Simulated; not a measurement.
## What goes wrong in a band-gap calculation: GeS (Pnma)

How do typical input mistakes show in the output? The test case is GeS (Pnma).

Main program and level: unnamed code; DFT, PBE, plane waves, PAW.

**1. Starting point**

The structure is orthorhombic, space group Pnma (No. 62). The conventional cell has a = 10.481 Å, b = 3.646 Å, c = 4.299 Å, α = 90.00°, β = 90.00°, γ = 90.00°. Nearest to Ge lie 3 S at 2.44 to 2.45 Å. Nearest to S lie 3 Ge at 2.44 to 2.45 Å. Farther neighbours and most contacts between anions are not listed.

As a file:

```cif
data_structure
_symmetry_space_group_name_H-M 'P 1'
_symmetry_Int_Tables_number 1
_cell_length_a 10.4810
_cell_length_b 3.6460
_cell_length_c 4.2990
_cell_angle_alpha 90.000
_cell_angle_beta 90.000
_cell_angle_gamma 90.000
_cell_volume 164.28
loop_
_atom_site_label
_atom_site_type_symbol
_atom_site_fract_x
_atom_site_fract_y
_atom_site_fract_z
_atom_site_occupancy
Ge1 Ge 0.12210 0.25000 0.12770 1
Ge2 Ge 0.37790 0.75000 0.62770 1
Ge3 Ge 0.62210 0.25000 0.37230 1
Ge4 Ge 0.87790 0.75000 0.87230 1
S5 S 0.84950 0.25000 0.50230 1
S6 S 0.65050 0.75000 0.00230 1
S7 S 0.34950 0.25000 0.99770 1
S8 S 0.15050 0.75000 0.49770 1
```

The cell and positions come from the Crystallography Open Database and are kept as given unless a step says otherwise. The default PAW set here is soft_2. Its files were made with PBE.

**2. The sound run: PBE bands**

The cheap functional maps the bands first; the places of the edges decide which points the dearer methods must see.

The input, input.yaml:

```yaml
crystal:
  lattice:
    - [10.481, 0.0, 0.0]
    - [0.0, 3.646, 0.0]
    - [0.0, 0.0, 4.299]
  atoms:
    - { symbol: Ge, position: [0.1221, 0.25, 0.1277] }
    - { symbol: Ge, position: [0.3779, 0.75, 0.6277] }
    - { symbol: Ge, position: [0.6221, 0.25, 0.3723] }
    - { symbol: Ge, position: [0.8779, 0.75, 0.8723] }
    - { symbol: S, position: [0.8495, 0.25, 0.5023] }
    - { symbol: S, position: [0.6505, 0.75, 0.0023] }
    - { symbol: S, position: [0.3495, 0.25, 0.9977] }
    - { symbol: S, position: [0.1505, 0.75, 0.4977] }
kpoints:
  mp_grid: { grid: [2, 6, 6] }
  band_path:
    path:
      - [[0.0, 0.0, 0.0], [0.5, 0.0, 0.0], [0.5, 0.5, 0.0], [0.0, 0.5, 0.0], [0.0, 0.0, 0.0], [0.0, 0.0, 0.5], [0.5, 0.0, 0.5], [0.5, 0.5, 0.5], [0.0, 0.5, 0.5], [0.0, 0.0, 0.5]]
      - [[0.5, 0.0, 0.0], [0.5, 0.0, 0.5]]
      - [[0.0, 0.5, 0.0], [0.0, 0.5, 0.5]]
      - [[0.5, 0.5, 0.0], [0.5, 0.5, 0.5]]
    npoints: 10
hamiltonian:
  xc: pbe
scf:
  occupations: { method: fermi_dirac, width: 0.02 }
  n_extra_bands: 6
output:
  eigenvalues: true
  write_density: true
  write_potential: true
  elf: true
  volumetric_format: npy
```

Command:

```sh
$ dft run input.yaml --threads 3 --pin off --max-ram 92160MiB --backend cuda --events-out ev --progress --plain --runs-dir out --devices 1 --max-vram 13GiB
```

Numbers of over 12 decimals in the logs are rounded to 6 here.

Log:

```text
scf.n_extra_bands = 6 over 40 filled bands (N_el = 80.0): the run solves 46 bands
GPUs: using 1 of 1 available (devices: 1).
Engine: dft, x86_64-unknown-linux-gnu
Pseudopotentials: kind: paw
Pseudopotential: Ge, paw, valence charge 14, recommended cutoff 420 eV (normal), Ge.paw
Pseudopotential: S, paw, valence charge 6, recommended cutoff 420 eV (normal), S.paw
Functional definition: PBE
  parameter kappa = 0.804
  parameter beta = 0.066725
  exchange = pbe_x(kappa = kappa, mu = beta*pi^2/3)
  correlation = pbe_c(beta = beta)
device memory: the entry about to start is reckoned to put 2.9 GiB on a device that reports 62.5 GiB free (of which the cap on the GPU budget leaves the run 13.0 GiB)
GPU FFT provider: cuFFT
GPU libraries: cuBLAS 13.8.2, cuFFT 12.4.0, cuSOLVER 12.3.4
Crystal: 8 atoms, lattice volume = 164.281 Å³
Basis set: ecut = 420 eV, 3225 PW (Γ)
Bands: 46, of which v1, the nominal top of the filled ones, is band 40 counted from 1 (39 counted from 0)
Symmetry: 8 space group operations
Space group: Pnma (ITA 62), of the structure as read, at distance tolerance 5.5e-5 Å
k-points: 32 of 72
Non-local potential: Ge, projectors of the file, l = 0: 2, l = 1: 2, l = 2: 3, l = 3: 1
Non-local potential: S, projectors of the file, l = 0: 2, l = 1: 2, l = 2: 2
PAW form: soft (Blöchl's): semilocal exchange-correlation on the pseudo side does not see the compensation charge
PAW one-centre angular grid: Ge, 590 points (default); XC on 64 Gauss nodes
PAW one-centre angular grid: S, 110 points (default); XC on 64 Gauss nodes
Initial density: superposition of atomic densities (neutral atoms: chi_scale 0, normalization atom), corrected by the library's trained network
Initial wavefunctions: pseudopotential atomic-orbital guess
GPU buffer pool allocated for 54000 grid points (all kernels)
GPU transforms: local potential and band sums: pruned to the plane-wave sphere, on 72×25×30
Functional: x = pbe(κ = 0.804, μ = 0.219515), c = pbe(β = 0.066725)
SCF iter   1: F=—  HF=-20790.246633 eV  |F-HF|=—  |Δ(HF+E_count)|=         —  Δρ=1.80e-3  dr2=8.89e-3  ethr=1.77e-3  ⟨swp⟩=6.8  Hψ=5686  notcnv=0
preconditioner: auto → Resta (q_TF=auto, 2.420 Å⁻¹)  ε∞=3.1  [insulator: Δε(μ)=1.106 eV  Ē_g=17.895 eV  σ=0.020 eV  W_gap=1.00  n_scr=44 (ndim 8)  ℏωp=25.9 eV  f_vac=0.000  D(μ)=0.00/eV (n_scr^D=0)  ε∞_Penn≈3.1]
SCF iter   2: F=—  HF=-20790.243425 eV  |F-HF|=—  |Δ(HF+E_count)|=   3.21e-3  Δρ=7.71e-4  dr2=9.42e-4  ethr=1.11e-5  ⟨swp⟩=2.3  Hψ=2276  notcnv=0  defer=32
SCF iter   3: F=—  HF=-20790.243792 eV  |F-HF|=—  |Δ(HF+E_count)|=   3.67e-4  Δρ=2.79e-4  dr2=9.20e-5  ethr=1.18e-6  ⟨swp⟩=2.6  Hψ=2384  notcnv=0  defer=32
SCF iter   4: F=—  HF=-20790.243893 eV  |F-HF|=—  |Δ(HF+E_count)|=   1.01e-4  Δρ=8.27e-5  dr2=8.40e-6  ethr=1.15e-7  ⟨swp⟩=2.0  Hψ=2720  notcnv=0  defer=32
SCF iter   5: F=—  HF=-20790.243895 eV  |F-HF|=—  |Δ(HF+E_count)|=   2.21e-6  Δρ=2.35e-5  dr2=8.06e-7  ethr=1.05e-8  ⟨swp⟩=2.0  Hψ=2720  notcnv=0  defer=32
SCF iter   6: F=-20790.243896 eV  HF=-20790.243896 eV  |F-HF|=9.87e-8  |Δ(HF+E_count)|=   6.71e-7  Δρ=7.34e-6  dr2=6.44e-8  ethr=1.25e-10  ⟨swp⟩=7.9  Hψ=4484  notcnv=0
SCF 1 converged in 6 iterations: F = -20790.243896 eV  dr2 = 6.44e-8
[...]
device memory: the entry about to start is reckoned to put 2.7 GiB on a device that reports 55.1 GiB free (of which the cap on the GPU budget leaves the run 13.0 GiB)
NSCF: frozen V_eff on 124 k-points
SCF converged after 6 iterations
Free energy (F): -20790.243896 eV
Harris-Foulkes:  -20790.243896 eV  (|F-HF|=9.87e-8)
Internal energy: -20790.243896 eV  (E = F + TS)
E sigma→0 (E₀):  -20790.243896 eV
Fermi energy:    8.135246 eV
--- Per-component energies (eV) ---
  E_band       = -599.318769
  E_kinetic    = 865.627913
  E_local      = -10258.203741  (includes V_loc(G=0)·N_el)
  E_nonlocal   = 1772.310993
  E_hartree    = 4431.901900
  E_xc         = -689.977206
  E_vxc        = -606.312579  (∫ρ·V_xc dr)
  E_paw        = -10461.828562  (= ΣΔE_a)
  E_vpaw       = -1236.544266  (= ΣTr[D̂ρ^β])
  E_aug_tail   = 0.001344  (compensation charges beyond the density's cutoff)
  E_ewald      = -6450.076537
  E_smearing   = -0.000000  (= −TS)
  E_closure    = 0.000000  (closes the sum)
  Σ components = -20790.243896   (vs F -20790.243896, Δ=0.00e0)
--- Band table (eV; the first three rows and the last of 32) ---
  k-point 0: bands = [... 36 lower, 5.9018, 6.7191, 6.7272, 7.5678, 8.6943, 10.1432, 10.3491, 10.6185, ... 2 higher]
  k-point 1: bands = [... 36 lower, 5.9876, 6.2600, 7.1549, 7.4597, 8.8337, 9.9540, 10.3707, 10.4353, ... 2 higher]
  k-point 2: bands = [... 36 lower, 5.9744, 7.1021, 7.1693, 7.5414, 9.1554, 9.4744, 9.6899, 10.1499, ... 2 higher]
  k-point 31: bands = [... 36 lower, 6.1320, 6.1320, 6.1320, 6.1320, 10.4098, 10.4098, 10.4098, 10.4098, ... 2 higher]
```

It took 11 s on 1 × NVIDIA H100 80GB HBM3 (shared by 6 runs) with 3 threads of AMD EPYC 7R13 (Zen 3), shared host; peak memory 1 GiB; 5.8 s of CPU time.

Numbers from this step:

| Item | Value |
| --- | --- |
| filled bands | 40 |
| gap | 1.123 eV |
| valence top at | k = (0.000, 0.000, 0.300) |
| conduction bottom at | Γ |
| least direct gap | 1.126 eV |

The gap is indirect, with the least direct gap 0.004 eV higher.

**3. Faulty input 1**

input.yaml, the sections that differ from step 2:

```yaml
kpoints:
  mp_grid: { grid: [3, 3, 3] }
# crystal, hamiltonian, scf, output: as in step 2
```

Log:

```text
[...]
GPUs: using 1 of 1 available (devices: 1).
[...]
GPU FFT provider: cuFFT
GPU libraries: cuBLAS 13.8.2, cuFFT 12.4.0, cuSOLVER 12.3.4
Crystal: 8 atoms, lattice volume = 164.281 Å³
Basis set: ecut = 420 eV, 3225 PW (Γ)
Bands: 46, of which v1, the nominal top of the filled ones, is band 40 counted from 1 (39 counted from 0)
Symmetry: 8 space group operations
[...]
k-points: 8 of 27
[...]
GPU buffer pool allocated for 54000 grid points (all kernels)
[...]
SCF iter   1: F=—  HF=-20790.174821 eV  |F-HF|=—  |Δ(HF+E_count)|=         —  Δρ=1.56e-3  dr2=3.64e-3  ethr=1.77e-3  ⟨swp⟩=6.5  Hψ=1406  notcnv=0
[...]
SCF iter   6: F=-20790.173958 eV  HF=-20790.173957 eV  |F-HF|=2.42e-8  |Δ(HF+E_count)|=   8.03e-7  Δρ=4.51e-6  dr2=3.02e-8  ethr=1.25e-10  ⟨swp⟩=4.8  Hψ=1102  notcnv=0
SCF 1 converged in 6 iterations: F = -20790.173958 eV  dr2 = 3.02e-8
[...]
SCF converged after 6 iterations
Free energy (F): -20790.173958 eV
[...]
Internal energy: -20790.173958 eV  (E = F + TS)
E sigma→0 (E₀):  -20790.173958 eV
Fermi energy:    8.135775 eV
[...]
--- Band table (eV; the first three rows and the last of 8) ---
  k-point 0: bands = [... 36 lower, 5.9200, 6.7201, 6.7304, 7.5729, 8.6896, 10.1508, 10.3606, 10.6266, ... 2 higher]
  k-point 1: bands = [... 36 lower, 5.9778, 7.1085, 7.1730, 7.5482, 9.1602, 9.4728, 9.6865, 10.1591, ... 2 higher]
  k-point 2: bands = [... 36 lower, 5.8048, 6.5745, 6.6965, 7.0433, 8.7957, 9.4018, 9.4351, 9.9370, ... 2 higher]
  k-point 7: bands = [... 36 lower, 5.4085, 5.9948, 6.3972, 6.7377, 9.7370, 10.4777, 10.7527, 10.9736, ... 2 higher]
```

Run time: 5.1 s. Hardware: 1 × NVIDIA H100 80GB HBM3 (shared by 6 runs) with 3 threads; peak memory 0.91 GiB.

It printed:

- Fermi energy: 8.136 eV
- gap: 1.117 eV
- least direct gap: 1.117 eV

Question: What is wrong here?

The run ended normally, though the input holds a fault or crude settings.

The fault: gap read off a coarse mesh, no band path. The gap is then the least over a few points, which may miss the edges; the density is rough too. The gap by band count reads 1.12 eV against 1.12 eV.

**4. Faulty input 2**

input.yaml, the sections that differ from step 3:

```yaml
kpoints:
  mp_grid: { grid: [2, 6, 6] }
  band_path:
    path:
      - [0.0, 0.0, 0.0]
      - [0.5, 0.0, 0.0]
      - [0.5, 0.5, 0.0]
      - [0.0, 0.5, 0.0]
      - [0.0, 0.0, 0.5]
      - [0.5, 0.0, 0.5]
      - [0.5, 0.5, 0.5]
      - [0.0, 0.5, 0.5]
      - [0.0, 0.0, 0.3]
    npoints: 1
scf:
  occupations: { method: fermi_dirac, width: 0.05 }
  n_extra_bands: 6
  max_iter: 60
total_charge: 2
# crystal, hamiltonian, output: as in step 3
```

Log:

```text
[...]
GPUs: using 1 of 1 available (devices: 1).
[...]
GPU FFT provider: cuFFT
GPU libraries: cuBLAS 13.8.2, cuFFT 12.4.0, cuSOLVER 12.3.4
Crystal: 8 atoms, lattice volume = 164.281 Å³
Basis set: ecut = 420 eV, 3225 PW (Γ)
Bands: 45, of which v1, the nominal top of the filled ones, is band 39 counted from 1 (38 counted from 0)
Symmetry: 8 space group operations
[...]
k-points: 32 of 72
[...]
GPU buffer pool allocated for 54000 grid points (all kernels)
[...]
SCF iter   1: F=—  HF=-20808.052504 eV  |F-HF|=—  |Δ(HF+E_count)|=         —  Δρ=7.52e-2  dr2=8.10e0  ethr=1.77e-3  ⟨swp⟩=5.8  Hψ=5067  notcnv=0
[...]
SCF iter   9: F=-20804.568930 eV  HF=-20804.568930 eV  |F-HF|=6.13e-8  |Δ(HF+E_count)|=   5.05e-7  Δρ=4.72e-6  dr2=3.99e-8  ethr=1.28e-10  ⟨swp⟩=9.6  Hψ=5086  notcnv=0
SCF 1 converged in 9 iterations: F = -20804.568930 eV  dr2 = 3.99e-8
[...]
NSCF: frozen V_eff on 9 k-points
SCF converged after 9 iterations
Free energy (F): -20804.568930 eV
[...]
Internal energy: -20804.537058 eV  (E = F + TS)
E sigma→0 (E₀):  -20804.552994 eV
Entropy (-TS):   -0.031872 eV (-3.984 meV/atom)
Fermi energy:    6.843804 eV
[...]
--- Band table (eV; the first three rows and the last of 32) ---
  k-point 0: bands = [... 35 lower, 5.4801, 5.8639, 6.6814, 6.6889, 7.4921, 8.8118, 10.2997, 10.5170, ... 2 higher]
  k-point 1: bands = [... 35 lower, 5.8325, 5.9490, 6.2384, 7.1052, 7.3870, 8.9557, 10.0565, 10.5182, ... 2 higher]
  k-point 2: bands = [... 35 lower, 5.6711, 5.9635, 7.0241, 7.1254, 7.4816, 9.2877, 9.5851, 9.7978, ... 2 higher]
  k-point 31: bands = [... 35 lower, 3.4488, 6.1045, 6.1045, 6.1045, 6.1045, 10.5189, 10.5189, 10.5189, ... 2 higher]
```

Elapsed: 10 s, on 1 × NVIDIA H100 80GB HBM3 (shared by 6 runs) with 3 threads; peak memory 0.99 GiB; 7.1 s of CPU time.

It printed:

```
Fermi energy     : 6.844 eV
gap              : -1.283 eV
least direct gap : 0 eV
```

What is the fault?

The run ended normally, though the input holds a fault or crude settings.

The fault: a charged cell. The added or removed charge fills or empties states, and the cell is no longer the neutral crystal; it is another system. The gap by band count reads -1.28 eV (the bands overlap) against 1.12 eV.

**5. Faulty input 3**

Edit input.yaml of step 4 so:

```diff
@@ -31,3 +31,3 @@
 scf:
-  occupations: { method: fermi_dirac, width: 0.05 }
+  occupations: { method: fermi_dirac, width: 0.02 }
   n_extra_bands: 6
@@ -36,6 +36,3 @@
   eigenvalues: true
-  write_density: true
-  write_potential: true
-  elf: true
-  volumetric_format: npy
-total_charge: 2
+basis:
+  ecutwfc: 80
```

Log:

```text
Warning: basis.ecutwfc = 80 eV is below the records' recommended 420 eV, and the density's cutoff is lower with it unless basis.ecutrho_ratio is high enough to keep the records' density cutoff: compare with a run at a higher cutoff
Warning: basis.ecutrho_ratio 4 (ecutrho = 320 eV, dense FFT grid 32×12×15): the grid does not resolve the core-correction charge of S (measure 3.21 e/Å^2.5), Ge (1.59); warned from 0.08. The energy and each atom's force then go with where the atoms sit on the grid: [figures from the program's tests cut] If this deck is also warned that a cutoff or its ratio is below what is recommended, mend that before anything belo [...]
[...]
GPUs: using 1 of 1 available (devices: 1).
[...]
GPU FFT provider: cuFFT
GPU libraries: cuBLAS 13.8.2, cuFFT 12.4.0, cuSOLVER 12.3.4
Crystal: 8 atoms, lattice volume = 164.281 Å³
Basis set: ecut = 80 eV, 273 PW (Γ)
Bands: 46, of which v1, the nominal top of the filled ones, is band 40 counted from 1 (39 counted from 0)
Symmetry: 8 space group operations
[...]
k-points: 32 of 72
[...]
GPU buffer pool allocated for 5760 grid points (all kernels)
GPU transforms: local potential and band sums: the whole-box path, slower on large boxes, on 32×12×15 (no pruned transform is built for box sides of 12 points)
[...]
SCF iter   1: F=—  HF=-19732.386958 eV  |F-HF|=—  |Δ(HF+E_count)|=         —  Δρ=1.39e0  dr2=1.76e3  ethr=1.77e-3  ⟨swp⟩=6.3  Hψ=5592  notcnv=0
[...]
SCF iter  10: F=-18606.938081 eV  HF=-18606.938081 eV  |F-HF|=4.42e-9  |Δ(HF+E_count)|=   3.20e-7  Δρ=1.77e-6  dr2=6.58e-9  ethr=1.25e-10  ⟨swp⟩=8.3  Hψ=5782  notcnv=0
SCF 1 converged in 10 iterations: F = -18606.938081 eV  dr2 = 6.58e-9
[...]
SCF converged after 10 iterations
Free energy (F): -18606.938081 eV
[...]
Internal energy: -18606.938081 eV  (E = F + TS)
E sigma→0 (E₀):  -18606.938081 eV
Fermi energy:    2.843460 eV
[...]
--- Band table (eV; the first three rows and the last of 32) ---
  k-point 0: bands = [... 36 lower, 1.5806, 1.6034, 1.7099, 1.7286, 3.4534, 5.1629, 5.2006, 5.3132, ... 2 higher]
  k-point 1: bands = [... 36 lower, 1.2722, 1.8360, 1.9123, 2.1839, 3.7428, 4.9147, 5.0979, 5.4451, ... 2 higher]
  k-point 2: bands = [... 36 lower, 1.3072, 1.9413, 2.0809, 2.2143, 4.0579, 4.3130, 4.5241, 4.7176, ... 2 higher]
  k-point 31: bands = [... 36 lower, 1.6374, 1.6374, 1.6374, 1.6374, 5.5943, 5.5943, 5.5943, 5.5943, ... 2 higher]
```

It took 12 s on 1 × NVIDIA H100 80GB HBM3 (shared by 6 runs) with 3 threads; peak memory 0.9 GiB.

It printed:

- Fermi energy: 2.843 eV
- gap: 1.239 eV
- least direct gap: 1.559 eV

What is wrong here?

The run ended normally, though the input holds a fault or crude settings.

The fault: cutoff far too low. The basis can't hold the pseudo-orbitals, so levels and energy are far off. The gap by band count reads 1.24 eV against 1.12 eV.

**6. Faulty input 4**

input.yaml, the sections that differ from step 5:

```yaml
kpoints:
  mp_grid: { grid: [1, 1, 1] }
scf:
  occupations: { method: fermi_dirac, width: 0.02 }
  n_extra_bands: 6
# crystal, hamiltonian, output: as in step 5
# basis: removed
```

Log:

```text
[...]
GPUs: using 1 of 1 available (devices: 1).
[...]
GPU FFT provider: cuFFT
GPU libraries: cuBLAS 13.8.2, cuFFT 12.4.0, cuSOLVER 12.3.4
Crystal: 8 atoms, lattice volume = 164.281 Å³
Basis set: ecut = 420 eV, 3225 PW (Γ)
Bands: 46, of which v1, the nominal top of the filled ones, is band 40 counted from 1 (39 counted from 0)
Symmetry: 8 space group operations
[...]
k-points: 1
[...]
GPU buffer pool allocated for 54000 grid points (all kernels)
[...]
SCF iter   1: F=—  HF=-20782.336666 eV  |F-HF|=—  |Δ(HF+E_count)|=         —  Δρ=2.54e-2  dr2=1.50e0  ethr=1.77e-3  ⟨swp⟩=6.0  Hψ=175  notcnv=0
[...]
SCF iter   8: F=-20782.110301 eV  HF=-20782.110300 eV  |F-HF|=4.94e-8  |Δ(HF+E_count)|=   1.83e-6  Δρ=3.80e-6  dr2=2.13e-8  ethr=1.25e-10  ⟨swp⟩=8.0  Hψ=159  notcnv=0
SCF 1 converged in 8 iterations: F = -20782.110301 eV  dr2 = 2.13e-8
[...]
SCF converged after 8 iterations
Free energy (F): -20782.110301 eV
[...]
Internal energy: -20782.110301 eV  (E = F + TS)
E sigma→0 (E₀):  -20782.110301 eV
Fermi energy:    8.323536 eV
[...]
--- Band table (eV) ---
  k-point 0: bands = [... 36 lower, 6.2628, 6.9169, 7.0368, 7.8937, 8.7534, 10.3226, 10.5886, 10.7394, ... 2 higher]
```

Wall time 3 s (1 × NVIDIA H100 80GB HBM3 (shared by 6 runs) with 3 threads); peak memory 0.84 GiB; 2.4 s of CPU time.

It printed:

| Quantity | Value |
| --- | --- |
| Fermi energy | 8.324 eV |
| gap | 0.8596 eV |
| least direct gap | 0.8596 eV |

Question: What is wrong here?

The run ended normally, though the input holds a fault or crude settings.

The fault: gap read at the zone centre alone. One k point gives a poor density, and only the levels at Γ. The gap by band count reads 0.86 eV against 1.12 eV.

**7. Summary of results**

```json
{"sound run": "gap 1.12 eV", "gap read off a coarse mesh, no band path": "converged, gap 1.12 eV", "a charged cell": "converged, gap -1.28 eV", "cutoff far too low": "converged, gap 1.24 eV", "gap read at the zone centre alone": "converged, gap 0.86 eV"}
```

What this shows: 4 of the 4 faulty inputs ran to the end and printed a gap: a normal exit is no proof of a sound input, and warnings, forces and pressure in the log are worth a look. One did no harm to the gap here: gap read off a coarse mesh, no band path.

[Paths, hosts, dates, memory and timing lines, banners, echoed tables and standing remarks are left out of the program output.]

[Logs are printed without paths, hosts, clocks, repeated set-up lines and the standing remarks that a program may print on its own settings, such as how far it seeks lower states.]

[Runs of the session that timed out or met a known fault of the program may be left out.]

[Cells called generated may have been cut or substituted from an entry of the Crystallography Open Database or the Materials Project.]

[Hosts, paths, dates, database ids (printed as entryN), source tags and the programs' standing remarks are cut or masked in the printed files.]
